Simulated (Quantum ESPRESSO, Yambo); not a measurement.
Planning a run of Yambo 5.3.0 on MgF2 (Sellaite). The input:

```
optics
bss
bse
em1s
dipoles
rim_cut
RandQpts= 1000000
RandGvec= 1 RL
Chimod= "HARTREE"
BSKmod= "SEX"
BSEmod= "resonant"
BSSmod= "d"
BSENGexx= 30 Ry
BSENGBlk= 6 Ry
% BSEQptR
 2 | 2 |
%
% BSEBands
 15 | 28 |
%
% BEnRange
 0 | 14 | eV
%
% BDmRange
 0.1 | 0.1 | eV
%
BEnSteps= 141
% BLongDir
 1 | 0 | 0 |
%
% BndsRnXs
 1 | 68 |
%
NGsBlkXs= 6 Ry
% LongDrXs
 1 | 1 | 1 |
%
% KfnQP_E
 3.964 | 1.0 | 1.0 |
%
WRbsWF
```

```sh
OMP_NUM_THREADS=1 mpirun -n 4 yambo -F bse7.in -J bse7,bse3_W -C bse7 > bse7.log
```

The stored states that it reads are on a 4×4×4 mesh. It takes space group P4_2/mnm (No. 136, tetragonal). Conventional cell: a = 4.625 Å, b = 4.625 Å, c = 3.052 Å, α = 90.00°, β = 90.00°, γ = 90.00°. Nearest to Mg lie 6 F at 1.98 to 2.00 Å. Nearest to F lie 3 Mg at 1.98 to 2.00 Å. Farther neighbours and most contacts between anions are not listed.

**Question.** Estimate wall time and host memory on 4 MPI ranks of Arm Neoverse V1, shared host.

It took 91 s; on shared hardware allow 46 s to 3 min. Peak host memory was 1.5 GiB.

The kernel grows as the square of the matrix size, and full diagonalisation as its cube.

[Paths, hosts, dates, memory and timing lines, banners, echoed tables and standing remarks are left out of the program output.]

[Logs are printed without paths, hosts, clocks, repeated set-up lines and the standing remarks that a program may print on its own settings, such as how far it seeks lower states.]

[Runs of the session that timed out or met a known fault of the program may be left out.]

[Hosts, paths, dates, database ids (printed as entryN), source tags and the programs' standing remarks are cut or masked in the printed files.]

[This study's Quantum ESPRESSO runs used version 7.5.]
